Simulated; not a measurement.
# TiH2 doped with V (162 atoms): cheaper and dearer calculations compared

Aim: see how far forces, energy and pressure of TiH2 doped with V (162 atoms) move when the settings change, and what each change costs. A setting counts as converged where the r.m.s. difference of forces stays under 1 % of the r.m.s. force.

Program: an electronic-structure code. Level of theory: Kohn-Sham DFT, PBE, PAW (set soft_2), plane waves. Results are calculated unless marked as measured.

Report form: the programs' logs are mostly left out.

## 1. Set-up

The cell holds 162 atoms: 51 Ti, 108 H and 3 V. Cell: a = 9.579 Å, b = 9.579 Å, c = 12.801 Å, α = 90.0°, β = 90.0°, γ = 90.0°. It derives from TiH2 (I4/mmm, COD entry) and VH2, repeated 3×3×3. I4/mmm (COD entry) TiH2 (cell 3.193, 3.193, 4.267, 90, 90, 90), 3 x 3 x 3 conventional cells, 3 Ti replaced by V at random; not relaxed, displaced by a Gaussian of 0.02 Å.

What the set-up can't give: The electron count is odd and the run has no spin polarisation.

## 2. Plane-wave single point

This run is the reference for what follows, at a cutoff of 420 eV.

Input file input.yaml:

```yaml
crystal:
  lattice:
    - [9.579, 0.0, 0.0]
    - [0.0, 9.579, 0.0]
    - [0.0, 0.0, 12.801]
  atoms:
    - { symbol: Ti, position: [0.99977, 0.99947, 0.00263] }
    - { symbol: Ti, position: [0.17083, 0.16492, 0.16595] }
    - { symbol: H, position: [0.00295, 0.16999, 0.08374] }
    - { symbol: H, position: [0.16802, 0.99766, 0.08042] }
    - { symbol: H, position: [0.99919, 0.1604, 0.24921] }
    - { symbol: H, position: [0.16726, 0.99978, 0.25029] }
    - { symbol: Ti, position: [0.00078, 0.0001, 0.33426] }
    - { symbol: Ti, position: [0.16627, 0.16487, 0.50068] }
    - { symbol: H, position: [0.00309, 0.1675, 0.4176] }
    - { symbol: H, position: [0.16486, 0.99884, 0.4143] }
    - { symbol: H, position: [0.99991, 0.16628, 0.58415] }
    - { symbol: H, position: [0.16386, 0.99957, 0.57903] }
    - { symbol: Ti, position: [0.00206, 0.99713, 0.66729] }
    - { symbol: Ti, position: [0.1668, 0.16546, 0.83202] }
    - { symbol: H, position: [0.00051, 0.16692, 0.74994] }
    - { symbol: H, position: [0.16686, 0.99945, 0.75219] }
    - { symbol: H, position: [0.0033, 0.16466, 0.91608] }
    - { symbol: H, position: [0.16893, 0.00396, 0.91808] }
    - { symbol: Ti, position: [0.00472, 0.33198, 0.00079] }
    - { symbol: Ti, position: [0.16871, 0.497, 0.1679] }
    - { symbol: H, position: [0.99696, 0.50106, 0.08168] }
    - { symbol: H, position: [0.167, 0.33519, 0.08299] }
    - { symbol: H, position: [0.99757, 0.49464, 0.25015] }
    - { symbol: H, position: [0.16583, 0.33556, 0.25225] }
    - { symbol: Ti, position: [0.99949, 0.33093, 0.33503] }
    - { symbol: V, position: [0.16401, 0.50143, 0.50003] }
    - { symbol: H, position: [0.00158, 0.49967, 0.41613] }
    - { symbol: H, position: [0.16844, 0.3339, 0.4172] }
    - { symbol: H, position: [0.99901, 0.49812, 0.58567] }
    - { symbol: H, position: [0.17216, 0.33428, 0.58174] }
    - { symbol: Ti, position: [0.00104, 0.33732, 0.66134] }
    - { symbol: V, position: [0.16595, 0.49802, 0.8331] }
    [... 124 atom lines left out ...]
    - { symbol: Ti, position: [0.66527, 0.66283, 0.6644] }
    - { symbol: Ti, position: [0.83178, 0.83535, 0.831] }
    - { symbol: H, position: [0.66091, 0.83612, 0.75208] }
    - { symbol: H, position: [0.83126, 0.66718, 0.75007] }
    - { symbol: H, position: [0.67064, 0.83181, 0.91883] }
    - { symbol: H, position: [0.83549, 0.6685, 0.91579] }
kpoints:
  mp_grid: { grid: [2, 2, 1] }
hamiltonian:
  xc: pbe
scf:
  occupations: { method: fermi_dirac, width: 0.025 }
output:
  forces: true
  stress: true
  populations: true
  dos:
    method: { smearing: { sigma: 0.08 } }
    de: 0.1
    projected: { site_lists: { H: [H], Ti: [Ti], V: [V] } }
  eigenvalues: true
  write_density: true
  write_potential: true
  volumetric_format: npy
  elf: true
```

The run is started by

```console
dft run input.yaml --threads 4 --pin off --max-ram 8192MiB --backend cpu --events-out ev --progress --plain --runs-dir out
```

Run time: 1.9 min. Hardware: 4 threads of Intel Xeon Platinum 8259CL at 2.50GHz (Skylake/Cascade Lake), shared host; peak memory 6.4 GiB; 6.9 min of CPU time.

The program notes that it cut back its work space to fit the memory limit.

The run gave:

```
free energy                             : -138011.0347 eV
free energy per atom                    : -851.9200 eV/atom
SCF cycles                              : 8
pressure                                : -2.061 GPa
r.m.s. force component                  : 0.1922 eV/Å
longest force                           : 0.9046 eV/Å
Fermi energy                            : 11.9 eV
levels partly filled by over 2 per cent : 26
spilling of the projection              : 0.006095
```

The r.m.s. force component of 0.19 eV/Å and the pressure of -2.1 GPa set the scale for the differences below.

## 3. Functional BLYP

BLYP pairs Becke exchange with LYP correlation, a common choice for molecules and liquids; it tends to underbind solids.

This step: Kohn-Sham DFT, BLYP, PAW (set soft_2), plane waves.

input.yaml, as its differences from that of step 2:

```diff
@@ -10,3 +10,3 @@
 hamiltonian:
-  xc: pbe
+  xc: blyp
 scf:
@@ -22,5 +22 @@
   eigenvalues: true
-  write_density: true
-  write_potential: true
-  volumetric_format: npy
-  elf: true
```

Elapsed: 1.8 min, on 4 threads; peak memory 6.4 GiB; 6.8 min of CPU time.

Forces differ from the reference by 17 meV/Å r.m.s., 8.7 % of their size; the pressure by +4.8 GPa.

## 4. Γ point alone

Dropping to Γ tests how far the cell itself samples the zone.

This step: Kohn-Sham DFT, PBE, PAW (set soft_2), plane waves.

input.yaml, as its differences from that of step 3:

```diff
@@ -8,5 +8,5 @@
 kpoints:
-  mp_grid: { grid: [2, 2, 1] }
+  mp_grid: { grid: [1, 1, 1] }
 hamiltonian:
-  xc: blyp
+  xc: pbe
 scf:
```

Wall time 20 s (4 threads); peak memory 2.1 GiB; 75 s of CPU time.

Forces differ from the reference by 28 meV/Å r.m.s., 15 % of their size, far over a tolerance of 1 %; the energy by +15 meV/atom and the pressure by +0.47 GPa. The setting is coarser than the default on purpose.

## 5. RPW86 exchange with PBE correlation+rVV10

The model changes to rPW86 exchange with PBE correlation+rVV10: the semilocal functional is swapped along with the treatment of dispersion, so the differences belong to both.

This step: Kohn-Sham DFT, rPW86 exchange with PBE correlation+rVV10, PAW (set soft_2), plane waves.

input.yaml, as its differences from that of step 4:

```diff
@@ -8,5 +8,6 @@
 kpoints:
-  mp_grid: { grid: [1, 1, 1] }
+  mp_grid: { grid: [2, 2, 1] }
 hamiltonian:
-  xc: pbe
+  xc: { exchange: rpw86, correlation: pbe }
+  dispersion: rvv10
 scf:
```

The job ended after 1.9 min (4 threads; peak memory 5.4 GiB).

Keys that differ from the reference: hamiltonian.dispersion = "rvv10", hamiltonian.xc removed, hamiltonian.xc.correlation = "pbe" and hamiltonian.xc.exchange = "rpw86".

Forces differ from the reference by 6.7 meV/Å r.m.s., 3.5 % of their size; the pressure by +2.3 GPa.

## 6. Cutoff 250 eV

The basis is cut, and this run measures the price in accuracy. It goes from 420 to 250 eV.

This step: Kohn-Sham DFT, PBE, PAW (set soft_2), plane waves.

input.yaml, the sections that differ from step 5:

```yaml
hamiltonian:
  xc: pbe
output:
  forces: true
  stress: true
  populations: true
  dos:
    method: { smearing: { sigma: 0.1 } }
    de: 0.1
    projected: { site_lists: { H: [H], Ti: [Ti], V: [V] } }
  eigenvalues: true
basis:
  ecutwfc: "250 eV"
# crystal, kpoints, scf: as in step 5
```

The job ended after 57 s (4 threads; peak memory 5.5 GiB; 3.7 min of CPU time).

The program notes that the cutoff lies under the one recommended for these potentials.

Forces differ from the reference by 44 meV/Å r.m.s., 23 % of their size, far over a tolerance of 1 %; the energy by +404 meV/atom and the pressure by -2.7 GPa. The setting is coarser than the default on purpose.

## 7. Cost against change

Each row is set against the plane-wave reference (Kohn-Sham DFT, PBE, PAW (set soft_2), plane waves; r.m.s. force component 0.192 eV/Å). Energies are set beside the reference only for runs with its functional, potentials and electron count. The program adds a Pulay correction for the finite basis to its stress, so pressure follows the cutoff otherwise than in a code without one. Times are for 4 threads of Intel Xeon Platinum 8259CL at 2.50GHz (Skylake/Cascade Lake), shared host. The reference's time includes ELF and grids, which some other runs skip.

```csv
run,"Δ force, r.m.s. (meV/Å)",share of r.m.s. force (%),Δ energy (meV/atom),Δ pressure (GPa),cycles,time,host memory (GiB)
reference,-,-,-,-,8,1.9 min,6.4
functional BLYP,16.6,8.66,-,4.77,9,1.8 min,6.4
Γ point alone,27.9,14.5,14.7,0.469,8,20 s,2.1
rPW86 exchange with PBE correlation+rVV10,6.67,3.47,-,2.27,8,1.9 min,5.4
cutoff 250 eV,44.2,23.0,404,-2.74,9,57 s,5.5
```

## 8. What the reference run shows

The comparisons rest on this run, so its electronic structure is set out here.

Length of the force by element:

```csv
element,coordination,atoms,mean length of the force (eV/Å),spread,least,most
H,all,108,0.213,0.0998,0.0369,0.583
Ti,all,51,0.451,0.160,0.124,0.905
V,all,3,0.303,0.0543,0.229,0.359
```

Löwdin charges by element (they lack the spilled electrons, 0.029 e an atom on average):

```csv
element,coordination,atoms,mean charge (e),spread,least,most
H,all,108,-0.217,0.0028,-0.224,-0.212
Ti,all,51,0.517,0.0045,0.505,0.526
V,all,3,0.577,0.0019,0.575,0.579
```

States in the cell by windows of 0.5 eV, zero at the Fermi level; the larger projections on atomic orbitals stand beside the total:

```csv
from (eV),to (eV),total,Ti d,H s,V d,Ti s
-10,-9.5,3.0,0.0,1.2,0.0,1.6
-9.5,-9,5.1,0.1,2.3,0.0,2.5
-9,-8.5,8.7,0.2,4.2,0.0,3.8
-8.5,-8,7.1,0.7,3.6,0.0,2.5
-8,-7.5,7.8,0.7,4.3,0.0,2.4
-7.5,-7,20.5,3.9,11.7,0.2,4.1
-7,-6.5,22.4,5.7,12.3,0.3,3.5
-6.5,-6,25.8,7.6,15.6,0.4,1.4
-6,-5.5,36.6,13.1,21.9,0.7,0.1
-5.5,-5,39.5,12.2,25.2,0.8,0.1
-5,-4.5,16.8,6.0,10.0,0.4,0.1
-4.5,-4,8.5,4.3,3.9,0.3,0.0
-4,-3.5,6.2,3.1,2.9,0.2,0.0
-3.5,-3,3.9,2.4,1.2,0.2,0.1
-3,-2.5,3.1,2.6,0.0,0.2,0.2
-2.5,-2,13.5,10.6,1.0,0.8,0.5
-2,-1.5,16.5,14.0,0.2,1.1,0.3
-1.5,-1,31.2,26.7,0.5,2.4,0.3
-1,-0.5,18.4,16.1,0.1,1.4,0.2
-0.5,0,33.4,29.5,0.1,3.0,0.2
0,0.5,43.8,38.8,0.4,4.0,0.0
0.5,1,42.9,38.3,0.7,2.8,0.3
1,1.5,56.8,52.1,0.5,2.9,0.3
1.5,2,57.9,53.5,0.7,3.0,0.2
2,2.5,71.1,66.6,1.9,1.4,0.3
2.5,3,29.1,22.7,4.2,0.6,0.7
```

The curve was stored every 0.100 eV, coarse against its broadening of 0.08 eV, so these counts are rough.

Between -26 and -10 eV lie 2 more states.

The stored curve holds about 331 of the 759 electrons; the rest, give or take the few that broadening carries across the Fermi level, lie in deeper levels below its range.

The levels nearest the highest filled one (over half full), pooled over k-points and spins:

```csv
level less the highest filled one (eV),occupation
-0.0327,1.61
-0.0321,1.6
-0.021,1.44
-0.0073,1.20
-0.0017,1.08
0,1.05
0.0223,0.624
0.0309,0.487
0.0426,0.335
0.0465,0.295
0.0524,0.24
0.0573,0.202
```

Electrostatic potential energy in the ac plane at fractional y = 0.495, with atoms of Ti and H and V within 0.2 Å of it. With pseudopotentials it is smooth inside the atoms' cores, unlike the true potential.

Ten even steps from '_' (-27 eV) to '@' (15 eV), each cell a mean:
```
%%@@@@@@@@@@@@@@@@%%@@@@@@@@@@@@@@@@%%@@@@@@@@@@@@@@@@
::##@@@@%%%%@@%%==::##@@%%%%%%@@%%++..**@@%%%%%%%%%%==
++####==----++%%**++####==----++##**==####==----++##**
@@%%==..--::::**%%@@%%==______..**%%@@%%==..____..++%%
%%%%++..::::::##%%%%%%++..____::**%%%%%%++..____::**%%
::##%%**++++##%%==..##%%**++++##%%==::##%%**++++##%%==
==%%@@@@@@@@@@@@**++%%@@@@@@@@@@@@**++%%@@@@@@@@@@@@**
@@@@@@@@@@@@@@@@@@@@@@@@@@@@@@@@@@@@@@@@@@@@@@@@@@@@@@
%%@@@@@@@@@@@@@@%%%%@@@@@@@@@@@@@@%%%%@@@@@@@@@@@@@@%%
..##@@@@%%%%@@%%==::##@@%%%%%%@@%%==..##@@%%%%%%@@%%==
++####==::--++%%**++####==----++##**++####==::--++##**
@@%%==..--::::**%%@@%%==______::**%%@@%%==______::**%%
%%%%==..::::--##%%%%%%++..____::**%%%%%%++..____::**%%
::**%%**++++##%%++::**%%**++++##%%==::**%%**++++##%%==
==%%@@@@@@@@@@@@**==##@@@@@@@@@@@@**==%%@@@@@@@@@@@@##
@@@@@@@@@@@@@@@@@@@@@@@@@@@@@@@@@@@@@@@@@@@@@@@@@@@@@@
%%@@@@@@@@@@@@@@@@%%@@@@@@@@@@@@@@@@%%@@@@@@@@@@@@@@@@
::##@@%%%%%%%%%%==::##@@%%%%%%@@%%++::**%%%%%%%%%%%%==
++####==::--++##**==####==::--++##**==##**==::--++##**
@@%%==______..**%%@@%%==______::**%%@@##==______::**%%
%%%%++..____::**%%%%%%++..____--##%%%%%%++..____--##%%
::##%%**++++##%%++::**%%**++++##%%==::##%%**++**##%%==
==%%@@@@@@@@@@@@**==##@@@@@@@@@@@@**==%%@@@@@@@@@@@@**
@@@@@@@@@@@@@@@@@@@@@@@@@@@@@@@@@@@@@@@@@@@@@@@@@@@@@@
```
Columns run along a (9.6 Å; values clipped at the 3rd and 97th percentile), rows up along c (12.8 Å). Atoms in or near the plane, at fractional coordinates: Ti at (0.17, 0.17), H at (0.00, 0.08), H at (0.00, 0.25), V at (0.16, 0.50), H at (0.00, 0.42), H at (0.00, 0.59), V at (0.17, 0.83), H at (0.00, 0.75), H at (0.00, 0.92), Ti at (0.50, 0.17), H at (0.34, 0.08), H at (0.33, 0.25), Ti at (0.50, 0.50), H at (0.33, 0.41) and more.

[end of part 1 of 2]

[Logs are printed without paths, hosts, clocks, repeated set-up lines and the standing remarks that a program may print on its own settings, such as how far it seeks lower states.]

[Hosts, paths, dates, database ids (printed as entryN), source tags and the programs' standing remarks are cut or masked in the printed files.]
